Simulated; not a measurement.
# Bi2Se3 (Paraguanajuatite): G0W0 under other settings

Aim: change settings of a G0W0 run on Bi2Se3 (Paraguanajuatite) and see what moves.

Calculated with an electronic-structure code; G0W0 on PBE, plane waves, PAW.

**1. Starting point**

The structure is trigonal, space group R-3m (No. 166). The conventional cell has a = 4.143 Å, b = 4.143 Å, c = 28.636 Å, α = 90.00°, β = 90.00°, γ = 120.00°. Nearest to Bi lie 6 Se at 2.85 to 3.07 Å. Nearest to Se lie 6 Bi at 3.07 Å. Se has 3 Bi at 2.85 Å nearest. Farther neighbours and most contacts between anions are not listed.

The cell and positions come from the Crystallography Open Database and are kept as given unless a step says otherwise. Spin-orbit coupling is left out unless a step names it. The default PAW set here is soft_2. Its files were made with PBE.

**2. The base run: 4×4×4 mesh, 423 empty bands, screening to 120 eV**

G0W0 replaces the xc potential by the self-energy, built once from these orbitals. Only a window of levels is corrected, while the sums run over the empty bands that the input names.

The input, input.yaml:

```yaml
crystal:
  lattice:
    - [2.0715, 1.1959810826, 9.5453333333]
    - [-2.0715, 1.1959810826, 9.5453333333]
    - [0.0, -2.3919621653, 9.5453333333]
  atoms:
    - { symbol: Bi, position: [0.4008, 0.4008, 0.4008] }
    - { symbol: Bi, position: [0.5992, 0.5992, 0.5992] }
    - { symbol: Se, position: [0.0, 0.0, 0.0] }
    - { symbol: Se, position: [0.2117, 0.2117, 0.2117] }
    - { symbol: Se, position: [0.7883, 0.7883, 0.7883] }
kpoints:
  mp_grid: { grid: [4, 4, 4] }
hamiltonian:
  xc: pbe
scf:
  occupations: { method: fixed }
gw:
  n_empty_bands: 423
  ecut_chi: 120
  qp_bands: [v2, c2]
  qp_kpoints: band_edges
  screening: { model: contour_deformation }
```

Started as:

```sh
dft run input.yaml --threads 3 --pin off --max-ram 92160MiB --backend cuda --events-out ev --progress --plain --runs-dir out --devices 1 --max-vram 13GiB  # rebuilt from the run's record
```

Numbers of over 12 decimals in the logs are rounded to 6 here.

The log of the run:

```text
GPUs: using 1 of 1 available (devices: 1).
Engine: dft, x86_64-unknown-linux-gnu
Pseudopotentials: kind: paw
Pseudopotential: Bi, paw, valence charge 15, recommended cutoff 420 eV (normal), Bi.paw
Pseudopotential: Se, paw, valence charge 16, recommended cutoff 420 eV (normal), Se.paw
Functional definition: PBE
  parameter kappa = 0.804
  parameter beta = 0.066725
  exchange = pbe_x(kappa = kappa, mu = beta*pi^2/3)
  correlation = pbe_c(beta = beta)
device memory: the entry about to start is reckoned to put 4.7 GiB on a device that reports 57.1 GiB free (of which the cap on the GPU budget leaves the run 13.0 GiB)
GPU FFT provider: cuFFT
GPU libraries: cuBLAS 13.8.2, cuFFT 12.4.0, cuSOLVER 12.3.4
Crystal: 5 atoms, lattice volume = 141.890 Å³
Basis set: ecut = 420 eV, 2743 PW (Γ)
Bands: 47, of which v1, the nominal top of the filled ones, is band 39 counted from 1 (38 counted from 0)
Symmetry: 12 space group operations
Space group: R-3m (ITA 166), of the structure as read, at distance tolerance 5.2e-5 Å
k-points: 13 of 64
Non-local potential: Bi, projectors of the file, l = 0: 2, l = 1: 2, l = 2: 2, l = 3: 2
Non-local potential: Se, projectors of the file, l = 0: 2, l = 1: 2, l = 2: 3, l = 3: 1
PAW form: soft (Blöchl's): semilocal exchange-correlation on the pseudo side does not see the compensation charge
PAW one-centre angular grid: Bi, 590 points (default); XC on 64 Gauss nodes
PAW one-centre angular grid: Se, 590 points (default); XC on 64 Gauss nodes
Initial density: superposition of atomic densities (neutral atoms: chi_scale 0, normalization atom), corrected by the library's trained network
Initial wavefunctions: pseudopotential atomic-orbital guess
GPU buffer pool allocated for 373248 grid points (all kernels)
GPU transforms: local potential and band sums: pruned to the plane-wave sphere, on 72×72×72
Functional: x = pbe(κ = 0.804, μ = 0.219515), c = pbe(β = 0.066725)
SCF iter   1: F=—  HF=-41202.230865 eV  |F-HF|=—  |Δ(HF+E_count)|=         —  Δρ=1.34e-3  dr2=5.62e-3  ethr=1.77e-3  ⟨swp⟩=5.0  Hψ=1969  notcnv=0  defer=72
preconditioner: auto → Resta (q_TF=auto, 2.469 Å⁻¹)  ε∞=4.1  [insulator: Δε(μ)=0.207 eV  Ē_g=9.374 eV  n_scr=36 (ndim 8)  ℏωp=16.5 eV  f_vac=0.032  ε∞_Penn≈4.1]
SCF iter   2: F=—  HF=-41202.229022 eV  |F-HF|=—  |Δ(HF+E_count)|=   1.84e-3  Δρ=6.52e-4  dr2=7.57e-4  ethr=7.21e-6  ⟨swp⟩=2.9  Hψ=1071  notcnv=0  defer=75
SCF iter   3: F=—  HF=-41202.229117 eV  |F-HF|=—  |Δ(HF+E_count)|=   9.47e-5  Δρ=3.30e-4  dr2=1.80e-4  ethr=9.70e-7  ⟨swp⟩=2.2  Hψ=791  notcnv=0  defer=75
SCF iter   4: F=—  HF=-41202.229230 eV  |F-HF|=—  |Δ(HF+E_count)|=   1.14e-4  Δρ=1.25e-4  dr2=2.85e-5  ethr=2.30e-7  ⟨swp⟩=2.2  Hψ=976  notcnv=0  defer=50
[...]
k-point 2: bands = [... 35 lower, 6.0778, 6.9260, 7.8393, 8.5170, 9.9203, 11.0006, 12.0416, 12.2264, ... 4 higher]
  k-point 12: bands = [... 35 lower, 7.5375, 7.6981, 7.6981, 8.6222, 9.7111, 10.7810, 10.7810, 11.1386, ... 4 higher]
--- G₀W₀: contour deformation, 8 samples at zero and on the imaginary axis and 1 off it, 64 q-points, 423 empty bands' worth ---
  eigenvalues of the whole cell's RPA ε∞ on this k-mesh (on a slab, of 1 + 4πα/V) = 21.1265, 21.1265, 51.4055; static W/v taken at q = 0 is 0.051604
  bands read: the sum over 462 bands ends inside a degenerate multiplet in 1 slot, whose members it reads at an even weight; the widest, k=7: bands 462 to 463 (counted from 1) at 1/2 each
  gw.qp_kpoints: band_edges: 7 of 13 stored k-points solved, in 1 pass; an edge of the gap read off the rows below is read off those points alone
    valence top: of the k-points left out ik 1 came nearest to being solved in a further pass, in band 39 (counted from 1, as in the quasiparticle table): it holds the edge there only if its correction is more favourable than any solved in that band by at least 0.521 eV; those differ by 0.046 eV
    conduction bottom: of the k-points left out ik 1 came nearest to being solved in a further pass, in band 40 (counted from 1, as in the quasiparticle table): it holds the edge there only if its correction is more favourable than any solved in that band by at least 0.966 eV; those differ by 0.091 eV
  `?` marks the rows in doubt; gw_qp.tsv's column doubts and the gw_qp event give each row's grounds
    ik  band        ε_KS         Σx   Σc(E_QP)       V_xc       Z   E_QP_lin       E_QP  E_QP is
     0    38      7.8651   -17.1240     1.8076   -14.8963  0.7184     7.4295     7.4450  root
     0    39      9.0726   -16.2906     0.3336   -15.5947  0.7370     8.7685     8.7103  root ?
     0    40      9.3009    -9.9986    -2.8618   -12.7919  0.7688     9.2329     9.2324  root
     0    41     10.4736    -9.9486    -3.3785   -13.3144  0.7542    10.4610    10.4609  root
     2    38      7.8393   -17.0962     1.7959   -14.8731  0.7211     7.3967     7.4122  root
     2    39      8.5170   -16.4360     0.8671   -15.1811  0.7380     8.1535     8.1291  root ?
     2    40      9.9203    -9.8142    -3.1497   -12.9294  0.7651     9.8860     9.8858  root
     2    41     11.0006   -10.0817    -3.4331   -13.5222  0.7518    11.0080    11.0080  root
     4    38      8.1046   -16.3266     1.1483   -14.7738  0.7143     7.7355     7.7002  root
     4    39      8.1688   -16.6734     1.3507   -14.9172  0.7139     7.7878     7.7634  root
[...]
7    39      8.8021   -15.4275     0.2743   -14.7918  0.7324     8.5144     8.4407  root ?
[...]
8    39      8.8075   -16.7371     0.8058   -15.5553  0.7375     8.4710     8.4316  root ?
     8    40      9.9529    -9.8978    -3.2214   -13.0985  0.7657     9.9323     9.9322  root
     8    41     10.9994   -10.2570    -3.4870   -13.7608  0.7481    11.0161    11.0161  root
    12    38      7.6981   -17.0173     1.9426   -14.6664  0.7076     7.2680     7.2897  root ?
    12    39      8.6222   -15.8052     0.6995   -14.7460  0.7233     8.3108     8.2626  root ?
    12    40      9.7111   -10.5930    -3.0186   -13.5450  0.7311     9.6453     9.6446  root
    12    41     10.7810   -10.1928    -3.4951   -13.6828  0.7290    10.7759    10.7758  root
[key lines of the parts left out:]
SCF converged after 7 iterations
Free energy (F): -41202.229253 eV
Fermi energy:    9.072591 eV
```

Run time: 56 s. Hardware: 1 × NVIDIA H100 80GB HBM3 (shared by 6 runs) with 3 threads of AMD EPYC 7R13 (Zen 3), shared host; peak memory 1.9 GiB; 99 s of CPU time.

The column dr2 measures how far the density is from self-consistency, as an energy; F and HF (Harris–Foulkes) agree once it is small.

This step gave:

* bands summed: 462
* RPA ε∞ on this mesh (eigenvalues): 21.13, 21.13, 51.41
* plane waves in the screening matrix: 431
* q-points in the mesh: 64
* G0W0 gap on the mesh: 0.5221 eV
* k of the valence top: 0, 0, 0
* k of the conduction bottom: 0, 0, 0
* starting gap on the mesh: 0.2284 eV
* Z at the valence top: 0.7370
* Z at the conduction bottom: 0.7688
* least direct G0W0 gap on the computed points: 0.5221 eV

The gap on the mesh goes from 0.23 eV to 0.52 eV, a correction of +0.29 eV. The program marks an edge row as in doubt. Between the two edge states, bare exchange in place of the xc potential would open the gap by 3.49 eV, and correlation takes back 3.20 eV.

**3. Variant: wavefunction cutoff**

input.yaml: that of step 2 with these lines changed.

```diff
@@ -18,4 +18,4 @@
 gw:
-  n_empty_bands: 423
-  ecut_chi: 120
+  n_empty_bands: 322
+  ecut_chi: 100
   qp_bands: [v2, c2]
@@ -23 +23,3 @@
   screening: { model: contour_deformation }
+basis:
+  ecutwfc: 700
```

The log of the run:

```text
GPUs: using 1 of 1 available (devices: 1).
[...]
GPU FFT provider: cuFFT
GPU libraries: cuBLAS 13.8.2, cuFFT 12.4.0, cuSOLVER 12.3.4
Crystal: 5 atoms, lattice volume = 141.890 Å³
Basis set: ecut = 700 eV, 5969 PW (Γ)
Bands: 47, of which v1, the nominal top of the filled ones, is band 39 counted from 1 (38 counted from 0)
[... 1 set-up line as in the run before ...]
[...]
k-points: 13 of 64
[...]
GPU buffer pool allocated for 729000 grid points (all kernels)
[...]
SCF iter   1: F=—  HF=-41202.235155 eV  |F-HF|=—  |Δ(HF+E_count)|=         —  Δρ=1.29e-3  dr2=5.52e-3  ethr=1.77e-3  ⟨swp⟩=5.0  Hψ=1989  notcnv=0  defer=71
[...]
SCF iter   7: F=-41202.233913 eV  HF=-41202.233913 eV  |F-HF|=1.26e-9  |Δ(HF+E_count)|=   3.21e-7  Δρ=4.46e-6  dr2=3.60e-8  ethr=1.28e-10  ⟨swp⟩=10.2  Hψ=2687  notcnv=0
SCF 1 converged in 7 iterations: F = -41202.233913 eV  dr2 = 3.60e-8
[...]
NSCF: frozen V_eff on 13 k-points
[...]
G₀W₀ screening: q 1/13
[... further progress lines ...]
[...]
SCF converged after 7 iterations
Free energy (F): -41202.233913 eV
[...]
Internal energy: -41202.233913 eV  (E = F + TS)
E sigma→0 (E₀):  -41202.233913 eV
Fermi energy:    9.072501 eV
[...]
--- Band table (eV; the first three rows and the last of 13) ---
  k-point 0: bands = [... 35 lower, 7.2027, 7.8650, 7.8650, 9.0725, 9.3008, 10.4734, 10.4734, 11.2053, ... 4 higher]
  k-point 1: bands = [... 35 lower, 7.2330, 7.8271, 7.9195, 8.5490, 10.2825, 11.0280, 11.2615, 11.8457, ... 4 higher]
[...]
2    38      7.8392   -17.0961     1.8367   -14.8730  0.7215     7.4749     7.4528  root ?
     2    39      8.5169   -16.4360     0.9028   -15.1811  0.7386     8.2409     8.1647  root ?
     2    40      9.9202    -9.8127    -3.0833   -12.9278  0.7653     9.9518     9.9519  root
     2    41     11.0003   -10.0797    -3.3637   -13.5202  0.7522    11.0774    11.0771  root
     4    38      8.1045   -16.3264     1.1845   -14.7735  0.7142     7.8162     7.7361  root ?
     4    39      8.1687   -16.6734     1.3875   -14.9171  0.7141     7.8690     7.8000  root ?
     4    40     10.9343   -10.3744    -3.3311   -13.7833  0.7424    11.0127    11.0122  root
     4    41     11.0980   -10.5132    -3.4539   -14.0662  0.7314    11.1985    11.1971  root
     6    38      7.4373   -16.8486     2.0711   -14.3723  0.6878     7.0831     7.0321  root
     6    39      8.0734   -16.5229     1.2803   -14.8737  0.7341     7.7555     7.7044  root ?
     6    40     10.4157    -9.9542    -3.1965   -13.1638  0.7439    10.4288    10.4289  root
[...]
7    38      7.7943   -17.0655     1.8838   -14.8022  0.7149     7.4382     7.4148  root ?
     7    39      8.8019   -15.4267     0.4448   -14.7911  0.7326     8.5968     8.6112  root ?
[...]
8    38      7.9592   -16.8938     1.5286   -14.9959  0.7343     7.6347     7.5900  root ?
     8    39      8.8074   -16.7371     0.9683   -15.5554  0.7381     8.5632     8.5940  root ?
[...]
8    41     10.9992   -10.2548    -3.4158   -13.7586  0.7485    11.0877    11.0872  root
    12    38      7.6980   -17.0172     1.9752   -14.6662  0.7081     7.3428     7.3222  root
    12    39      8.6220   -15.8044     0.8532   -14.7452  0.7236     8.3909     8.4160  root ?
    12    40      9.7110   -10.5919    -2.9479   -13.5440  0.7314     9.7151     9.7151  root
    12    41     10.7808   -10.1906    -3.4266   -13.6805  0.7291    10.8445    10.8441  root
```

It took 57 s on 1 × NVIDIA H100 80GB HBM3 (shared by 6 runs) with 3 threads; peak memory 2 GiB; 91 s of CPU time.

The G0W0 gap on the mesh is 0.423 eV.

Against the base:

```tsv
setting	base	variant
empty bands	423	322
screening cutoff (eV)	120	100
typed cutoff	-	700
```

```tsv
quantity	variant	base
starting gap on the mesh	0.228	0.228
G0W0 gap on the mesh	0.423	0.522
least direct G0W0 gap on the computed points	0.423	0.522
Z at the valence top	0.738	0.737
Z at the conduction bottom	0.769	0.769
```

**4. Outcome**

```json
{"base": "0.52 eV, 56 s", "wavefunction cutoff": "0.42 eV, 57 s"}
```

In words: Wavefunction cutoff: the gap moves by −0.10 eV (the plane-wave cutoff goes from 420 to 700 eV). The variant differs from the base in empty bands, screening cutoff and typed cutoff together, so the change can't be laid to one of them. All runs here use a coarse mesh and modest cutoffs; they test settings and are not final values. The RPA ε∞ on this mesh reaches over 25; with a narrow direct gap a coarse mesh can overstate it, and the correction is then too small. The many-body steps are scalar-relativistic: spin-orbit coupling is not in them. The program marks a band-edge row as in doubt, so the gap is less sure than its digits.

[Paths, hosts, dates, memory and timing lines, banners, echoed tables and standing remarks are left out of the program output.]

[Logs are printed without paths, hosts, clocks, repeated set-up lines and the standing remarks that a program may print on its own settings, such as how far it seeks lower states.]

[Runs of the session that timed out or met a known fault of the program may be left out.]

[Cells called generated may have been cut or substituted from an entry of the Crystallography Open Database or the Materials Project.]

[Hosts, paths, dates, database ids (printed as entryN), source tags and the programs' standing remarks are cut or masked in the printed files.]
